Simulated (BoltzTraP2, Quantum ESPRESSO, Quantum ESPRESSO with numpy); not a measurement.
**What limits the mobility in BN**

Estimate the carrier mobilities of BN from masses, dielectric constants, phonons and deformation potentials.

Program: Quantum ESPRESSO 7.5. Level of theory: DFT LDA, scalar-relativistic, plane waves, PseudoDojo norm-conserving pseudopotentials. Results are calculated unless marked as measured.

**What experiment says.**

For BN, zinc blende (cubic) (commercial high-pressure high-temperature grown grain, about 200 um), “Strong Confinment of optical fields using localised surface phonon polaritons in cubic Boron Nitride” (2018, arxiv:1812.11146) gives, by Raman scattering, 488 nm excitation: Raman mode (TO phonon at Gamma) 1056 cm⁻¹.

## (1) Starting point

The structure is cubic, space group F-43m (No. 216). Conventional cell: a = 3.626 Å, b = 3.626 Å, c = 3.626 Å, α = 90.00°, β = 90.00°, γ = 90.00°. B has 4 N at 1.57 Å nearest. Nearest to N lie 4 B at 1.57 Å. Farther neighbours and most contacts between anions are not listed.

## (2) Ground state

The self-consistent density of the unstrained cell, on which its band runs build.

The input, scf.in:

```
&control
   calculation = 'scf'
   prefix = 'x'
   outdir = './tmp'
   pseudo_dir = './pseudo'
   tprnfor = .true.
   tstress = .true.
/
&system
   ibrav = 0
   nat = 2
   ntyp = 2
   ecutwfc = 84.0
   occupations = 'fixed'
   nbnd = 6
/
&electrons
   conv_thr = 1.0d-12
   mixing_beta = 0.7
   electron_maxstep = 100
/
ATOMIC_SPECIES
 B      10.8100  B.upf
 N      14.0070  N.upf
CELL_PARAMETERS angstrom
     0.000000000    1.813001000    1.813001000
     1.813001000    0.000000000    1.813001000
     1.813001000    1.813001000    0.000000000
ATOMIC_POSITIONS crystal
 B      0.000000000   0.000000000   0.000000000
 N      0.250000000   0.250000000   0.250000000
K_POINTS automatic
 12 12 12 0 0 0
```

Launch:

```bash
$ OMP_NUM_THREADS=1 mpirun -n 8 pw.x -nk 8 -in scf.in > scf.out
```

What it wrote:

```text
Program PWSCF v.7.5

     This program is part of the open-source Quantum ESPRESSO suite
     for quantum simulation of materials; please cite
         "P. Giannozzi et al., J. Phys.:Condens. Matter 21 395502 (2009);
         "P. Giannozzi et al., J. Phys.:Condens. Matter 29 465901 (2017);
         "P. Giannozzi et al., J. Chem. Phys. 152 154105 (2020);
     in publications or presentations arising from this work. More details at

     Message from routine setup:
[...]
Total force =     0.000000     Total SCF correction =     0.000000

     Computing stress (Cartesian axis) and pressure

          total   stress  (Ry/bohr**3)                   (kbar)     P=     -138.99
[...]
-0.00000000  -0.00094486  -0.00000000           -0.00     -138.99       -0.00
  -0.00000000  -0.00000000  -0.00094486           -0.00       -0.00     -138.99

     Writing all to output data dir ./tmp/x.save/ :
     XML data file, charge density, pseudopotentials, collected wavefunctions

   JOB DONE.
[key lines of the parts left out:]
!    total energy              =     -26.85055955 Ry
convergence has been achieved in  17 iterations
```

Wall time 2.2 s (8 MPI ranks of Arm Neoverse V2, shared host); peak memory 0.08 GiB; 17 s of CPU time.

This step gave:

| Item | Value |
| --- | --- |
| free energy | -365.3205 eV |
| energy per atom | -182.6602 eV |
| volume per atom | 5.959 Å³ |
| pressure | -13.90 GPa |
| gap on the ground-state mesh | 4.407 eV |

At this level the gap is 4.41 eV on the k-mesh of the self-consistent run, which can miss the band edges.

## (3) Effective masses

The curvature is taken from levels at small steps around each extremum, in 13 directions and at two step lengths.

The input, bands.in:

```
&control
  verbosity = 'high'
   calculation = 'bands'
   prefix = 'x'
   outdir = './tmp'
   pseudo_dir = './pseudo'
/
&system
  nbnd = 12
   ibrav = 0
   nat = 2
   ntyp = 2
   ecutwfc = 84.0
   occupations = 'fixed'
/
&electrons
  diago_full_acc = .true.
  diago_thr_init = 1.0d-9
   conv_thr = 1.0d-12
   mixing_beta = 0.7
   electron_maxstep = 100
/
ATOMIC_SPECIES
 B      10.8100  B.upf
 N      14.0070  N.upf
CELL_PARAMETERS angstrom
     0.000000000    1.813001000    1.813001000
     1.813001000    0.000000000    1.813001000
     1.813001000    1.813001000    0.000000000
ATOMIC_POSITIONS crystal
 B      0.000000000   0.000000000   0.000000000
 N      0.250000000   0.250000000   0.250000000
K_POINTS crystal
 106
   0.000000000 -0.500000000 -0.500000000 1
   0.000000000 -0.488458077 -0.488458077 1
   0.011541923 -0.500000000 -0.488458077 1
   0.011541923 -0.488458077 -0.500000000 1
   0.008161372 -0.491838628 -0.483677256 1
  -0.008161372 -0.491838628 -0.500000000 1
   0.008161372 -0.483677256 -0.491838628 1
  -0.008161372 -0.500000000 -0.491838628 1
      [... 98 more points cut here ...]
```

Launch:

```bash
$ OMP_NUM_THREADS=1 mpirun -n 8 pw.x -nk 8 -in bands.in > bands.out
```

What it wrote:

```text
[banner, memory and clock lines left out]
Program PWSCF v.7.5

     Atomic positions and unit cell read from directory:
     ./tmp/x.save/

     Message from routine setup:
     using ibrav=0 with symmetry is DISCOURAGED, use correct ibrav instead

     G-vector sticks info

     bravais-lattice index     =            0
     lattice parameter (alat)  =       4.8452  a.u.
     unit-cell volume          =      80.4305 (a.u.)^3
     number of atoms/cell      =            2
     number of atomic types    =            2
     number of electrons       =         8.00
[...]
31.0728  37.5223  44.2423  44.2423

          k =-0.7071 0.0163-0.0000 (  1034 PWs)   bands (ev):

    -3.5795   1.9435   5.8667   5.8691  15.1906  19.9791  28.2977  28.3093
    31.0728  37.5088  44.1847  44.2217

          k =-0.7071 0.0000 0.0163 (  1034 PWs)   bands (ev):

    -3.5795   1.9435   5.8667   5.8691  15.1906  19.9791  28.2977  28.3093
    31.0728  37.5088  44.1847  44.2217

     [... levels at further points cut ...]
          k = 0.0071-0.0071-0.0071 (  1046 PWs)   bands (ev):

    -9.1917  10.7496  10.7609  10.7609  19.4697  19.4699  19.4699  21.0658
    35.0643  38.5037  38.5037  38.8688

     XML data file, pseudopotentials, collected wavefunctions
```

The job ended after 2.2 s (8 MPI ranks; peak memory 0.08 GiB).

Numbers from this step:

```yaml
gap: 4.407 eV
least_direct_gap_at_the_extrema: 8.702 eV
```

Principal masses from central differences at 0.008 and 0.03 1/Å; none where several bands meet, where no mass tensor could be fitted or where the gap at the point is too small for a parabola; 0.04 and 0.08 1/Å away from Γ, where the plane-wave count jumps with k. Band extrema:

```csv
band,point,k1,k2,k3,valleys in the zone,degeneracy,E - E_VBM (eV),direct gap there (eV),m1 (m_e),m2 (m_e),m3 (m_e),DOS mass of one valley (m_e),conductivity mass (m_e),non-parabolicity (1/eV)
conduction,X,0,-0.5,-0.5,3,1,4.407,9.293,0.301,0.301,0.911,0.436,0.388,-
valence,Γ,0,0,0,1,3,0,8.702,-,-,-,-,-,-
```

The refined gap is 4.407 eV, within a few meV of the value on the ground-state mesh. The valence top is threefold here, which spin–orbit coupling would split.

## (4) Deformation potentials

Levels of different cells share no zero. Differences between bands need none; single edges are taken against the potential at the nuclei.

This step: DFT LDA, scalar-relativistic, plane waves, PseudoDojo norm-conserving pseudopotentials (Quantum ESPRESSO with numpy post-processing).

This step gave:

* bulk modulus: 349.7 GPa
* conduction volume potential: 0.568 eV, from the electrostatic potential at the nuclei
* valence volume potential: 1.943 eV, from the electrostatic potential at the nuclei
* C11: 756.2 GPa
* C12: 145.5 GPa
* C44: 436 GPa
* shear deformation potential b: -3.299 eV (Bir-Pikus, valence band at Γ)
* shear deformation potential d: -2.597 eV (Bir-Pikus, valence band at Γ)
* Ξu of the X valleys: 17.37 eV, Herring-Vogt Xi_u of that conduction valley
* effective acoustic potentials: 10.84, 5.98 eV, electrons and holes, as the scattering model takes them: the volume part, with a shear part where a uniaxial potential or b and d were obtained; below cubic symmetry the r.m.s. over the strain directions that were run, each counted once
* volume deformation potential of the gap: -1.375 eV, dE_gap/dlnV
* pressure coefficient of the gap: 3.9 meV/GPa

Central differences at +-0.01; hydro per unit volume strain; trig: xy = yz = xz; mean over a degenerate set; potential at the nuclei: smooth potential under a Gaussian of 0.2 Å, mean over atoms; neither reference gives absolute potentials. Deformation, by row:

```csv
strain,band,point,kx (Å⁻¹),ky (Å⁻¹),kz (Å⁻¹),"dE/d(strain), from the electrostatic potential at the nuclei (eV)",the same from the deepest semicore band (eV),lowest branch less the mean (eV),highest branch less the mean (eV)
hydro,conduction,X,-1.733,0,0,0.568,-,-,-
hydro,valence,Γ,0,0,0,1.943,-,0,0
zz,conduction,X,-1.733,0,0,-5.224,-,-,-
zz,conduction,X,0,0,-1.733,12.15,-,-,-
zz,valence,Γ,0,0,0,1.945,-,-6.599,3.299
trig,conduction,X,-1.733,0,0,0.142,-,-,-
trig,valence,Γ,0,0,0,-0.047,-,-8.995,4.497
```

One per cent more volume, by uniform scaling, moves the gap of 4.41 eV by -14 meV.

## (5) Linear response at Γ

Polar scattering is set by the two dielectric constants and the longitudinal optical modes, which linear response at the zone centre gives.

This step: DFT LDA, scalar-relativistic, plane waves, PseudoDojo norm-conserving pseudopotentials (Quantum ESPRESSO 7.5).

The input, ph.in:

```
phonons
&inputph
   prefix = 'x'
   outdir = './tmp'
   fildyn = 'g.dyn'
   tr2_ph = 1.0d-16
   epsil = .true.
/
0.000000000 0.000000000 0.000000000
```

scf.in is that of step 2.

Launch:

```bash
$ OMP_NUM_THREADS=1 mpirun -n 8 ph.x -nk 8 -in ph.in > ph.out
```

What it wrote:

```text
[banner, memory and clock lines left out]
Program PHONON v.7.5

     ./tmp/x.save/

     IMPORTANT: XC functional enforced from input :
     Exchange-correlation= PW
                           (   1   4   0   0   0   0   0)
     Any further DFT definition will be discarded
     Please, verify this is what you really want

     G-vector sticks info

     Reading collected, re-writing distributed wavefunctions in ./tmp/

     Number and degeneracy of irreps per q-point
       N         xq(1)         xq(2)         xq(3)   N irreps
[...]
freq (    1) =       0.058099 [THz] =       1.937959 [cm-1]
     freq (    2) =       0.058099 [THz] =       1.937959 [cm-1]
     freq (    3) =       0.058099 [THz] =       1.937959 [cm-1]
     freq (    4) =      30.597720 [THz] =    1020.630070 [cm-1]
     freq (    5) =      30.597720 [THz] =    1020.630070 [cm-1]
     freq (    6) =      30.597720 [THz] =    1020.630070 [cm-1]
 **************************************************************************

     Mode symmetry, T_d (-43m)  point group:

     freq (   1-   3) =          1.9  [cm-1]   --> T_2  G_15 P_4   I+R
     freq (   4-   6) =       1020.6  [cm-1]   --> T_2  G_15 P_4   I+R
```

Elapsed: 12 s, on 8 MPI ranks; peak memory 0.21 GiB.

This step gave:

| Item | Value |
| --- | --- |
| Γ frequencies | 1.94, 1.94, 1.94, 1021, 1021, 1021 cm⁻¹ (negative: imaginary), no sum rule, no LO-TO term |
| Γ symmetry | T_2 G_15 P_4 I+R, T_2 G_15 P_4 I+R, T_2 G_15 P_4 I+R, T_2 G_15 P_4 I+R, T_2 G_15 P_4 I+R, T_2 G_15 P_4 I+R |

ε∞:

```
4.54 0.00 0.00
0.00 4.54 0.00
0.00 0.00 4.54
```

Born charge (rows field, columns displacement), before the sum rule (e), principal values of the symmetric part by kind of site:

```csv
atom,atoms with these values,low,middle,high,mean
B1,1,1.90,1.90,1.90,1.90
N2,1,-1.90,-1.90,-1.90,-1.90
```

In full for B1:

```
1.90 0.00 0.00
0.00 1.90 0.00
0.00 0.00 1.90
```

Normalised displacements of the dynamical-matrix file; no sum rule. Modes at Γ, with each element's share of the kinetic energy:

```csv
mode,frequency (cm⁻¹),symmetry,B %,N %
1,1.9,T_2 G_15 P_4 I+R,44,56
2,1.9,T_2 G_15 P_4 I+R,44,56
3,1.9,T_2 G_15 P_4 I+R,44,56
4,1020.6,T_2 G_15 P_4 I+R,56,44
5,1020.6,T_2 G_15 P_4 I+R,56,44
6,1020.6,T_2 G_15 P_4 I+R,56,44
```

Displacements in mode 6 (1020.6 cm⁻¹), the largest set to 1:
```
B1   1.00  0.80  0.00
N2  -0.77 -0.61  0.00
```

The ε∞ is isotropic, 4.54. Mean Born charge (rows field, columns displacement), before the sum rule: B1 1.90, N2 -1.90 e.

## (6) dynmat.x

The dynamical matrix is diagonalised with the sum rule, and the modes' dipoles give the ionic part of the static constant.

The input, dynmat.in:

```
&input
   fildyn = 'g.dyn'
   asr = 'simple'
   fileig = 'dynmat.eig'
   lperm = .true.
/
```

Launch:

```bash
$ dynmat.x -in dynmat.in > dynmat.out
```

What it wrote:

```text
[banner, memory and clock lines left out]
Program DYNMAT v.7.5

     Reading Dynamical Matrix from file g.dyn
     ...Force constants read
     ...epsilon and Z* read
     A direction for q was not specified:TO-LO splitting will be absent

     Polarizability (A^3 units)
     multiply by 0.458495 for Clausius-Mossotti correction
         3.360490   -0.000000   -0.000000
        -0.000000    3.360490    0.000000
        -0.000000    0.000000    3.360490

     IR activities are in (D/A)^2/amu units

# mode   [cm-1]    [THz]      IR
    1      0.00    0.0000    0.0000
    2      0.00    0.0000    0.0000
    3      0.00    0.0000    0.0000
    4   1020.63   30.5977   13.5892
    5   1020.63   30.5977   13.5892
    6   1020.63   30.5977   13.5892

Electronic dielectric permittivity tensor (relative, adimensional)
[...]
... with zone-center polar mode contributions
[...]
0.000000    6.877606    0.000000
         0.000000    0.000000    6.877606
```

Wall time 0.47 s (1 thread); peak memory 0.21 GiB.

Numbers from this step:

```yaml
frequencies: 0, 0, 0, 1021, 1021, 1021 cm⁻¹
```

Unit eigenvectors of the mass-weighted matrix after the sum rule; no LO-TO term. The modes at Γ (shares of kinetic energy by element, %):

```csv
mode,frequency (cm⁻¹),symmetry,B %,N %
1,0.0,T_2 G_15 P_4 I+R,44,56
2,0.0,T_2 G_15 P_4 I+R,44,56
3,0.0,T_2 G_15 P_4 I+R,44,56
4,1020.6,T_2 G_15 P_4 I+R,56,44
5,1020.6,T_2 G_15 P_4 I+R,56,44
6,1020.6,T_2 G_15 P_4 I+R,56,44
```

Each mode apart, no LO-TO term. Infrared lines, with heights relative to the strongest:

```csv
position (cm⁻¹),lines merged,label,"IR intensity, relative"
1021,3,T_2 G_15 P_4 I+R,100
```

ε₀ (ions relaxed, fixed cell):

```
6.88 0.00 0.00
0.00 6.88 0.00
0.00 0.00 6.88
```

The highest mode in this list at Γ, 1020.6 cm⁻¹, has its largest share on B (56 % of the kinetic energy). The infrared spectrum is led by the line at 1021 cm⁻¹ (T_2 G_15 P_4 I+R).

## (7) Zone-centre modes with the field of longitudinal waves

The input, dynmat.in:

```
&input
   fildyn = 'g.dyn'
   asr = 'simple'
   fileig = 'dynmat.eig'
   q(1) = 1.0
   q(2) = 0.0
   q(3) = 0.0
/
```

Launch:

```bash
$ dynmat.x -in dynmat.in > dynmat.out
```

What it wrote:

```text
[banner, memory and clock lines left out]
Program DYNMAT v.7.5

     Reading Dynamical Matrix from file g.dyn
     ...Force constants read
     ...epsilon and Z* read

     Polarizability (A^3 units)
     multiply by 0.458495 for Clausius-Mossotti correction
         3.360490   -0.000000   -0.000000
        -0.000000    3.360490    0.000000
        -0.000000    0.000000    3.360490

     IR activities are in (D/A)^2/amu units

# mode   [cm-1]    [THz]      IR
    1     -0.00   -0.0000    0.0000
    2     -0.00   -0.0000    0.0000
    3      0.00    0.0000    0.0000
    4   1020.63   30.5977   13.5892
    5   1020.63   30.5977   13.5892
    6   1255.77   37.6469   13.5892
```

It took 0.47 s on 1 thread; peak memory 0.21 GiB.

This step gave:

```
frequencies : 0, 0, 0, 1021, 1021, 1256 cm⁻¹
```

(Part 1 of 2 ends here.)

[Launcher and loader lines and one remark on files are left out of these logs.]

[Logs are printed without paths, hosts, clocks, repeated set-up lines and the standing remarks that a program may print on its own settings, such as how far it seeks lower states.]

[Hosts, paths, dates, database ids (printed as entryN), source tags and the programs' standing remarks are cut or masked in the printed files.]
